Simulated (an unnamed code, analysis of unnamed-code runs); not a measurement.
## Charge state −1 of In_Si in SiO2 (P3_221)

Aim: the structure, spin and electronic states of In_Si in SiO2 (P3_221) with charge −1. The model is a cell of 72 host atoms with 1 Si taken out and 1 In put in.

Method: plane-wave PAW DFT, PBE; relaxation and single points of a defect supercell at fixed charge in a uniform background, in the unnamed code.

### Step 1. The structure

The cell holds 72 atoms: 23 Si, 48 O and 1 In. Cell: a = 10.042 Å, b = 10.042 Å, c = 11.019 Å, α = 90.0°, β = 90.0°, γ = 120.0°. It derives from SiO2 (space group P3_221). Nearest the centre at fractional (0.262, 0.262, 0.500): In11 at 0.00 Å, O17 at 1.63 Å, O5 at 1.63 Å, O7 at 1.63 Å, O15 at 1.63 Å, Si10 at 3.12 Å, Si46 at 3.12 Å, Si21 at 3.12 Å. The cell carries charge −1.

The host's dielectric constants go in as inputs: (2.49, 2.49, 2.52) for the electrons alone, (4.63, 4.63, 4.85) with the ions, from a response run on this crystal (DFPT, PBEsol) at that run's own cell.

The cell's shortest repeat is 10.0 Å.

### Step 2. Relaxation, PBE

Random displacements of about 0.05 Å break the site symmetry at the start, so that the relaxation can reach a distorted minimum if there is one. Forces are taken at the zone centre alone. The cell holds 1 electron more than the neutral one, with a uniform background that keeps it neutral on the whole.

The input, qm1.relax_smeared/input.yaml:

```yaml
crystal:
  lattice:
    - [10.04163817, 0.0, 0.0]
    - [-5.02081909, 8.69631375, 0.0]
    - [0.0, 0.0, 11.01854852]
  atoms:
    - { symbol: Si, position: [0.0, 0.23823734, 0.16666667] }
    - { symbol: Si, position: [0.26176266, 0.26176266, 0.0] }
    - { symbol: Si, position: [0.23823734, 0.0, 0.33333333] }
    - { symbol: O, position: [0.07929005, 0.3720686, 0.26942524] }
    - { symbol: O, position: [0.29277855, 0.42070995, 0.43609191] }
    - { symbol: O, position: [0.1279314, 0.20722145, 0.10275858] }
    - { symbol: O, position: [0.20722145, 0.1279314, 0.39724142] }
    - { symbol: O, position: [0.42070995, 0.29277855, 0.06390809] }
    - { symbol: O, position: [0.3720686, 0.07929005, 0.23057476] }
    - { symbol: Si, position: [0.0, 0.23823734, 0.66666667] }
    - { symbol: In, position: [0.26176266, 0.26176266, 0.5] }
    - { symbol: Si, position: [0.23823734, 0.0, 0.83333333] }
    - { symbol: O, position: [0.07929005, 0.3720686, 0.76942524] }
    - { symbol: O, position: [0.29277855, 0.42070995, 0.93609191] }
    - { symbol: O, position: [0.1279314, 0.20722145, 0.60275858] }
    - { symbol: O, position: [0.20722145, 0.1279314, 0.89724142] }
    - { symbol: O, position: [0.42070995, 0.29277855, 0.56390809] }
    - { symbol: O, position: [0.3720686, 0.07929005, 0.73057476] }
    - { symbol: Si, position: [0.0, 0.73823734, 0.16666667] }
    - { symbol: Si, position: [0.26176266, 0.76176266, 0.0] }
    - { symbol: Si, position: [0.23823734, 0.5, 0.33333333] }
    - { symbol: O, position: [0.07929005, 0.8720686, 0.26942524] }
    - { symbol: O, position: [0.29277855, 0.92070995, 0.43609191] }
    - { symbol: O, position: [0.1279314, 0.70722145, 0.10275858] }
    - { symbol: O, position: [0.20722145, 0.6279314, 0.39724142] }
    - { symbol: O, position: [0.42070995, 0.79277855, 0.06390809] }
    - { symbol: O, position: [0.3720686, 0.57929005, 0.23057476] }
    - { symbol: Si, position: [0.0, 0.73823734, 0.66666667] }
    - { symbol: Si, position: [0.26176266, 0.76176266, 0.5] }
    - { symbol: Si, position: [0.23823734, 0.5, 0.83333333] }
    - { symbol: O, position: [0.07929005, 0.8720686, 0.76942524] }
    - { symbol: O, position: [0.29277855, 0.92070995, 0.93609191] }
    - { symbol: O, position: [0.1279314, 0.70722145, 0.60275858] }
    - { symbol: O, position: [0.20722145, 0.6279314, 0.89724142] }
    - { symbol: O, position: [0.42070995, 0.79277855, 0.56390809] }
    - { symbol: O, position: [0.3720686, 0.57929005, 0.73057476] }
    - { symbol: Si, position: [0.5, 0.23823734, 0.16666667] }
    - { symbol: Si, position: [0.76176266, 0.26176266, 0.0] }
    - { symbol: Si, position: [0.73823734, 0.0, 0.33333333] }
    - { symbol: O, position: [0.57929005, 0.3720686, 0.26942524] }
    - { symbol: O, position: [0.79277855, 0.42070995, 0.43609191] }
    - { symbol: O, position: [0.6279314, 0.20722145, 0.10275858] }
    - { symbol: O, position: [0.70722145, 0.1279314, 0.39724142] }
    - { symbol: O, position: [0.92070995, 0.29277855, 0.06390809] }
    - { symbol: O, position: [0.8720686, 0.07929005, 0.23057476] }
    - { symbol: Si, position: [0.5, 0.23823734, 0.66666667] }
    - { symbol: Si, position: [0.76176266, 0.26176266, 0.5] }
    - { symbol: Si, position: [0.73823734, 0.0, 0.83333333] }
    - { symbol: O, position: [0.57929005, 0.3720686, 0.76942524] }
    - { symbol: O, position: [0.79277855, 0.42070995, 0.93609191] }
    - { symbol: O, position: [0.6279314, 0.20722145, 0.60275858] }
    - { symbol: O, position: [0.70722145, 0.1279314, 0.89724142] }
    - { symbol: O, position: [0.92070995, 0.29277855, 0.56390809] }
    - { symbol: O, position: [0.8720686, 0.07929005, 0.73057476] }
    - { symbol: Si, position: [0.5, 0.73823734, 0.16666667] }
    - { symbol: Si, position: [0.76176266, 0.76176266, 0.0] }
    - { symbol: Si, position: [0.73823734, 0.5, 0.33333333] }
    - { symbol: O, position: [0.57929005, 0.8720686, 0.26942524] }
    - { symbol: O, position: [0.79277855, 0.92070995, 0.43609191] }
    - { symbol: O, position: [0.6279314, 0.70722145, 0.10275858] }
    - { symbol: O, position: [0.70722145, 0.6279314, 0.39724142] }
    - { symbol: O, position: [0.92070995, 0.79277855, 0.06390809] }
    - { symbol: O, position: [0.8720686, 0.57929005, 0.23057476] }
    - { symbol: Si, position: [0.5, 0.73823734, 0.66666667] }
    - { symbol: Si, position: [0.76176266, 0.76176266, 0.5] }
    - { symbol: Si, position: [0.73823734, 0.5, 0.83333333] }
    - { symbol: O, position: [0.57929005, 0.8720686, 0.76942524] }
    - { symbol: O, position: [0.79277855, 0.92070995, 0.93609191] }
    - { symbol: O, position: [0.6279314, 0.70722145, 0.60275858] }
    - { symbol: O, position: [0.70722145, 0.6279314, 0.89724142] }
    - { symbol: O, position: [0.92070995, 0.79277855, 0.56390809] }
    - { symbol: O, position: [0.8720686, 0.57929005, 0.73057476] }
  host:
    repeats: [2, 2, 2]
    atoms:
      - { symbol: Si, position: [0.0, 0.47647467, 0.33333333] }
      - { symbol: Si, position: [0.52352533, 0.52352533, 0.0] }
      # ... 7 more atoms of the perfect host
total_charge: -1
basis:
  ecutwfc: 420
  xc_grid: 2
hamiltonian:
  xc: pbe
  pseudopotentials: { kind: paw, paw: { folder: soft_1 } }
kpoints:
  mp_grid: { grid: [1, 1, 1] }
scf:
  occupations: { method: fermi_dirac, width: 0.01 }
  max_iter: 100
output:
  forces: true
  charged_corrections:
    epsilon: [2.49, 2.49, 2.52]
    static_epsilon: [4.63, 4.63, 4.85]
    defect_position: [0.261763, 0.261763, 0.5]
relax:
  f_tol: 0.01
  max_steps: 80
  random_displacement: { amplitude: 0.05, seed: 1199 }
checkpoint:
  write: "../qm1.relax_smeared.run"
  compress: false
  write_wavefunctions: true
  write_every: 100000
```

Started as:

```bash
> dft run input.yaml --threads 4 --pin off --max-ram 7536MiB --backend cpu --events-out ev --progress --plain --runs-dir out
```

Numbers of over 12 decimals in the logs are rounded to 6 here.

Log:

```text
[... repeated set-up lines and file paths are left out, and long positions are rounded to six places ...]
Engine: dft, aarch64-unknown-linux-gnu
Pseudopotentials: kind: paw
Pseudopotential: Si, paw, valence charge 4, recommended cutoff 420 eV (normal), soft_1/Si.paw
Pseudopotential: O, paw, valence charge 6, recommended cutoff 420 eV (normal), soft_1/O.paw
Pseudopotential: In, paw, valence charge 13, recommended cutoff 420 eV (normal), soft_1/In.paw
Functional definition: PBE
  parameter kappa = 0.804
  parameter beta = 0.066725
  exchange = pbe_x(kappa = kappa, mu = beta*pi^2/3)
  correlation = pbe_c(beta = beta)
Crystal: 72 atoms, lattice volume = 962.197 Å³
Basis set: ecut = 420 eV, 18793 PW (Γ), exchange–correlation on 144×144×150 points (8 copies of the dense FFT grid, shifted against one another)
Bands: 269, of which v1, the nominal top of the filled ones, is band 197 counted from 1 (196 counted from 0)
Symmetry: 1 space group operations
k-points: 1
Non-local potential: Si, projectors of the file, l = 0: 2, l = 1: 2, l = 2: 1
Non-local potential: O, projectors of the file, l = 0: 2, l = 1: 2, l = 2: 1
Non-local potential: In, projectors of the file, l = 0: 2, l = 1: 2, l = 2: 2, l = 3: 1
PAW form: soft (Blöchl's): semilocal exchange-correlation on the pseudo side does not see the compensation charge
PAW one-centre angular grid: Si, 110 points (default); XC on 64 Gauss nodes
PAW one-centre angular grid: O, 110 points (default); XC on 64 Gauss nodes
PAW one-centre angular grid: In, 590 points (default); XC on 64 Gauss nodes
Initial density: superposition of atomic densities (chi_scale 0.1, normalization cell, long waves kept (reshape's long-wave potential 0.41 eV rms))
Initial wavefunctions: pseudopotential atomic-orbital guess
Functional: x = pbe(κ = 0.804, μ = 0.219515), c = pbe(β = 0.066725)
SCF iter   1: F=—  HF=-47559.002352 eV  |F-HF|=—  |Δ(HF+E_count)|=         —  Δρ=1.26e-1  dr2=1.48e2  ethr=3.10e-3  ⟨swp⟩=6.0  Hψ=1204  notcnv=0  defer=27
preconditioner: auto → Resta (q_TF=auto, 2.351 Å⁻¹)  ε∞=2.7  [insulator: Δε(μ)=6.283 eV  Ē_g=17.983 eV  σ=0.010 eV  W_gap=1.00  n_scr=212 (ndim 8)  ℏωp=23.8 eV  f_vac=0.015  D(μ)=0.00/eV (n_scr^D=0)  ε∞_Penn≈2.7]
SCF iter   2: F=—  HF=-47518.114815 eV  |F-HF|=—  |Δ(HF+E_count)|=    4.09e1  Δρ=4.30e-2  dr2=9.50e0  ethr=3.10e-3  ⟨swp⟩=4.0  Hψ=665  notcnv=0  defer=66
SCF iter   3: F=—  HF=-47516.958960 eV  |F-HF|=—  |Δ(HF+E_count)|=    1.16e0  Δρ=2.03e-2  dr2=2.79e0  ethr=2.41e-3  ⟨swp⟩=2.0  Hψ=316  notcnv=0  defer=66
SCF iter   4: F=—  HF=-47516.819746 eV  |F-HF|=—  |Δ(HF+E_count)|=   1.39e-1  Δρ=2.85e-3  dr2=6.86e-2  ethr=7.08e-4  ⟨swp⟩=4.0  Hψ=476  notcnv=0  defer=66
SCF iter   5: F=—  HF=-47516.844210 eV  |F-HF|=—  |Δ(HF+E_count)|=   2.45e-2  Δρ=1.42e-3  dr2=1.61e-2  ethr=1.74e-5  ⟨swp⟩=3.0  Hψ=474  notcnv=0  defer=66
SCF iter   6: F=—  HF=-47516.853440 eV  |F-HF|=—  |Δ(HF+E_count)|=   9.23e-3  Δρ=6.83e-4  dr2=3.64e-3  ethr=4.08e-6  ⟨swp⟩=3.0  Hψ=379  notcnv=0  defer=66
SCF iter   7: F=—  HF=-47516.854321 eV  |F-HF|=—  |Δ(HF+E_count)|=   8.81e-4  Δρ=1.12e-4  dr2=1.20e-4  ethr=9.23e-7  ⟨swp⟩=2.0  Hψ=365  notcnv=0  defer=66
SCF iter   8: F=—  HF=-47516.853884 eV  |F-HF|=—  |Δ(HF+E_count)|=   4.37e-4  Δρ=7.06e-5  dr2=3.69e-5  ethr=3.04e-8  ⟨swp⟩=2.0  Hψ=406  notcnv=0  defer=66
SCF iter   9: F=—  HF=-47516.853896 eV  |F-HF|=—  |Δ(HF+E_count)|=   1.12e-5  Δρ=2.08e-5  dr2=3.19e-6  ethr=9.36e-9  ⟨swp⟩=2.0  Hψ=357  notcnv=0  defer=66
SCF iter  10: F=-47516.853899 eV  HF=-47516.853899 eV  |F-HF|=4.25e-7  |Δ(HF+E_count)|=   3.06e-6  Δρ=5.06e-6  dr2=2.24e-7  ethr=6.35e-10  ⟨swp⟩=4.0  Hψ=817  notcnv=0
SCF 1 converged in 10 iterations: F = -47516.853899 eV  dr2 = 2.24e-7
  greatest PAW one-centre occupation: 0.992 electrons in one spin orbital (limit 2), on the In atom at site 10 (counted from 0), in its partial waves of l = 2
relax step   1: F+E_penalty+E_count = -47516.85389910 eV  Δ(F+E_penalty+E_count) = +0.000e0 eV  max|allowed force component| = 1.713e1 eV/Å  Δτ_max = 0.0000 Å  (10 SCF iters, dr2 threshold 2.50e-6 eV, accepted)
[... the SCF cycles and remarks between the steps are left out from here to the last step ...]
relax step   2: F+E_penalty+E_count = -47526.78646234 eV  Δ(F+E_penalty+E_count) = -9.933e0 eV  max|allowed force component| = 5.061e0 eV/Å  Δτ_max = 0.1993 Å  (6 SCF iters, dr2 threshold 1.00e-4 eV, accepted)
relax step   3: F+E_penalty+E_count = -47529.38864312 eV  Δ(F+E_penalty+E_count) = -2.602e0 eV  max|allowed force component| = 1.205e0 eV/Å  Δτ_max = 0.1647 Å  (6 SCF iters, dr2 threshold 1.00e-4 eV, accepted)
relax step   4: F+E_penalty+E_count = -47530.12687703 eV  Δ(F+E_penalty+E_count) = -7.382e-1 eV  max|allowed force component| = 4.623e-1 eV/Å  Δτ_max = 0.2000 Å  (6 SCF iters, dr2 threshold 9.07e-5 eV, accepted)
relax step   5: F+E_penalty+E_count = -47530.22133074 eV  Δ(F+E_penalty+E_count) = -9.445e-2 eV  max|allowed force component| = 1.174e0 eV/Å  Δτ_max = 0.2000 Å  (7 SCF iters, dr2 threshold 1.34e-5 eV, accepted)
relax step   6: F+E_penalty+E_count = -47530.37265707 eV  Δ(F+E_penalty+E_count) = -1.513e-1 eV  max|allowed force component| = 1.597e-1 eV/Å  Δτ_max = 0.1958 Å  (6 SCF iters, dr2 threshold 1.00e-4 eV, accepted)
relax step   7: F+E_penalty+E_count = -47530.38670439 eV  Δ(F+E_penalty+E_count) = -1.405e-2 eV  max|allowed force component| = 4.968e-2 eV/Å  Δτ_max = 0.0535 Å  (7 SCF iters, dr2 threshold 1.59e-6 eV, accepted)
relax step   8: F+E_penalty+E_count = -47530.38790186 eV  Δ(F+E_penalty+E_count) = -1.197e-3 eV  max|allowed force component| = 1.209e-2 eV/Å  Δτ_max = 0.0105 Å  (7 SCF iters, dr2 threshold 1.54e-7 eV, accepted)
SCF iter   1: F=—  HF=-47530.388956 eV  |F-HF|=—  |Δ(HF+E_count)|=         —  Δρ=3.75e-4  dr2=8.72e-4  ethr=2.59e-6  ⟨swp⟩=5.0  Hψ=648  notcnv=0  defer=65
SCF iter   2: F=—  HF=-47530.388768 eV  |F-HF|=—  |Δ(HF+E_count)|=   1.88e-4  Δρ=2.06e-4  dr2=2.69e-4  ethr=2.21e-7  ⟨swp⟩=2.0  Hψ=418  notcnv=0  defer=65
SCF iter   3: F=—  HF=-47530.388714 eV  |F-HF|=—  |Δ(HF+E_count)|=   5.41e-5  Δρ=6.57e-5  dr2=2.74e-5  ethr=6.82e-8  ⟨swp⟩=2.0  Hψ=379  notcnv=0  defer=65
SCF iter   4: F=—  HF=-47530.388022 eV  |F-HF|=—  |Δ(HF+E_count)|=   6.92e-4  Δρ=1.93e-5  dr2=1.73e-6  ethr=6.95e-9  ⟨swp⟩=2.0  Hψ=394  notcnv=0  defer=65
SCF iter   5: F=—  HF=-47530.388022 eV  |F-HF|=—  |Δ(HF+E_count)|=   5.71e-7  Δρ=5.79e-6  dr2=2.96e-7  ethr=4.40e-10  ⟨swp⟩=2.0  Hψ=357  notcnv=0  defer=65
SCF iter   6: F=-47530.388022 eV  HF=-47530.388022 eV  |F-HF|=3.09e-8  |Δ(HF+E_count)|=   1.94e-8  Δρ=3.04e-6  dr2=7.38e-8  ethr=2.54e-11  ⟨swp⟩=5.0  Hψ=920  notcnv=0
SCF 9 converged in 6 iterations: F = -47530.388022 eV  dr2 = 7.38e-8
relax step   9: F+E_penalty+E_count = -47530.38802233 eV  Δ(F+E_penalty+E_count) = -1.205e-4 eV  max|allowed force component| = 2.745e-3 eV/Å  Δτ_max = 0.0053 Å  (6 SCF iters, accepted)
NSCF: frozen V_eff on 1 k-points
the band table was solved once a step of the walk had ended and its energy, with any forces and stress, was formed, with the checks that follow a solve (1314 applications of the Hamiltonian). They found nothing against the state; [...]
SCF converged after 6 iterations
Free energy (F): -47530.388022 eV
Harris-Foulkes:  -47530.388022 eV  (|F-HF|=3.09e-8)
Internal energy: -47530.388022 eV  (E = F + TS)
E sigma→0 (E₀):  -47530.388022 eV
Fermi energy:    5.080009 eV
--- Per-component energies (eV) ---
  E_band       = -1818.536777
  E_kinetic    = 9490.683154
  E_local      = -25364.036861  (includes V_loc(G=0)·N_el)
  E_nonlocal   = 3344.684015
  E_hartree    = 9396.370650
  E_xc         = -4908.740540
  E_vxc        = -5614.522311  (∫ρ·V_xc dr)
  E_paw        = -23844.309082  (= ΣΔE_a)
  E_vpaw       = -2468.124614  (= ΣTr[D̂ρ^β])
  E_aug_tail   = 0.040161  (compensation charges beyond the density's cutoff)
  E_ewald      = -15645.079521
  E_smearing   = -0.000000  (= −TS)
  E_closure    = -0.000000  (closes the sum)
  E_deformation_potential = -11.363746  (in the stress; not in F)
  Σ components = -47530.388022   (vs F -47530.388022, Δ=0.00e0)
--- Forces (eV/Å), atoms counted from 1 ---
  atom   1  Si    -0.00072930    -0.00022898    -0.00033188
  atom   2  Si    -0.00016741     0.00012539     0.00208682
  atom   3  Si    -0.00180838    -0.00110934    -0.00033996
  atom   4  O     -0.00123786    -0.00038892    -0.00020864
  atom   5  O     -0.00071398     0.00204583    -0.00025093
  [... 1 atom left out ...]
  atom   7  O      0.00039499    -0.00176581    -0.00064337
  [... 2 atoms left out ...]
  atom  10  Si    -0.00106331     0.00131375    -0.00031070
  atom  11  In     0.00040465    -0.00190453     0.00099399
  [... 3 atoms left out ...]
  atom  15  O      0.00054517     0.00274529    -0.00138251
  [... 1 atom left out ...]
  atom  17  O      0.00101885    -0.00127027    -0.00017088
  [... 3 atoms left out ...]
  atom  21  Si    -0.00062351    -0.00019295     0.00197092
  [... 24 atoms left out ...]
  atom  46  Si     0.00115508     0.00062284    -0.00087553
  [... 26 atoms left out ...]
  max |Σ_I F_I| component: 1.43e-5 eV/Å
--- Charged-cell corrections in eV (Makov–Payne, q = -1.000 e, ε = [4.630, 4.630, 4.850]) ---
  F (periodic)     = -47530.388022  (uncorrected; the corrections below are reported, never added to it)
  E_corr1          = +0.440601  (monopole, q²α_M/2ε̄L, of the cell on which ε is isotropic)
  F Makov-Payne    = -47529.947421  (F + E_corr1; no measured alignment; for a localised charge, not one spread in a band: unchecked)
  no potential alignment in this run, which stands beside a crystal: run the host's input off dft write-host-input, and read the two finished runs by dft place-levels (neither reads a slab, a wire or a sheet, whose cell leaves a vacuum)
--- Band table (eV) ---
  k-point 0: bands = ["-17.1244", "-16.7361", "-16.7144", "-16.7098", [... 261 left out ...] "13.6491", "13.7038", "13.7232", "13.8263"]
--- Relaxed structure (9 steps of the walk, 9 accepted, 0 SCFs on fresh bases) ---
  F+E_penalty+E_count = -47530.38802233 eV   max|allowed force component| = 2.745e-3 eV/Å
  atoms:
    - { symbol: Si, position: [0.006982, 0.243564, 0.171666] }
    - { symbol: Si, position: [0.268360, 0.268400, 0.000340] }
    - { symbol: Si, position: [0.229844, 0.002358, 0.323516] }
    - { symbol: O, position: [0.080737, 0.378934, 0.273526] }
    - { symbol: O, position: [0.306458, 0.482682, 0.446866] }
    [... 1 atom left out ...]
    - { symbol: O, position: [0.191264, 0.133074, 0.358616] }
    [... 2 atoms left out ...]
    - { symbol: Si, position: [0.001823, 0.229609, 0.677101] }
    - { symbol: In, position: [0.279090, 0.279369, 0.500457] }
    [... 3 atoms left out ...]
    - { symbol: O, position: [0.132325, 0.190724, 0.641977] }
    [... 1 atom left out ...]
    - { symbol: O, position: [0.482577, 0.307321, 0.554224] }
    [... 3 atoms left out ...]
    - { symbol: Si, position: [0.236702, 0.523075, 0.332484] }
    [... 24 atoms left out ...]
    - { symbol: Si, position: [0.522797, 0.236901, 0.668270] }
    [... 26 atoms left out ...]
```

Run time: 89 s. Hardware: 4 threads of Arm Neoverse N1, shared host; peak memory 1.1 GiB; 5.6 min of CPU time.

Relaxation path:

| step | energy less that of the first step (eV) | largest force component (eV/Å) |
| --- | --- | --- |
| 1 | 0.0000 | 17.1325 |
| 2 | -9.9326 | 5.0608 |
| 3 | -12.5347 | 1.2049 |
| 4 | -13.2730 | 0.4623 |
| 5 | -13.3674 | 1.1741 |
| 6 | -13.5188 | 0.1597 |
| 7 | -13.5328 | 0.0497 |
| 8 | -13.5340 | 0.0121 |
| 9 | -13.5341 | 0.0027 |

The atoms that moved most (Å, from the sites as typed, ahead of the random displacement, the mean shift of all atoms taken out):

| atom | dx | dy | dz | length |
| --- | --- | --- | --- | --- |
| O5 | -0.173 | 0.537 | 0.115 | 0.576 |
| O17 | 0.549 | 0.125 | -0.110 | 0.573 |
| O15 | 0.127 | -0.145 | 0.428 | 0.470 |
| O7 | -0.186 | 0.043 | -0.429 | 0.470 |
| O25 | -0.211 | 0.265 | -0.218 | 0.403 |
| O51 | 0.332 | -0.051 | 0.215 | 0.399 |
| O23 | -0.163 | 0.175 | 0.049 | 0.244 |
| O53 | 0.231 | -0.055 | -0.049 | 0.243 |

The largest force component ends at 0.0027 eV/Å, within the tolerance of 0.01 eV/Å. The energy fell by 13.53 eV, counted from the randomly displaced start.

Neighbours of In11 at the end:

| atom | distance (Å) |
| --- | --- |
| O5 | 2.008 |
| O17 | 2.008 |
| O7 | 2.021 |
| O15 | 2.021 |
| Si10 | 3.225 |
| Si3 | 3.226 |
| Si46 | 3.261 |
| Si21 | 3.261 |

(Part 1 of 2 ends here.)

[Logs are printed without paths, hosts, clocks, repeated set-up lines and the standing remarks that a program may print on its own settings, such as how far it seeks lower states.]

[Hosts, paths, dates, database ids (printed as entryN), source tags and the programs' standing remarks are cut or masked in the printed files.]

[A defect's name tells the site on which it was built; relaxed atoms can leave that site.]

[For some hosts the program warned that the k-mesh of the response run may be too coarse for force constants and the static dielectric constant; such warnings are not shown here.]
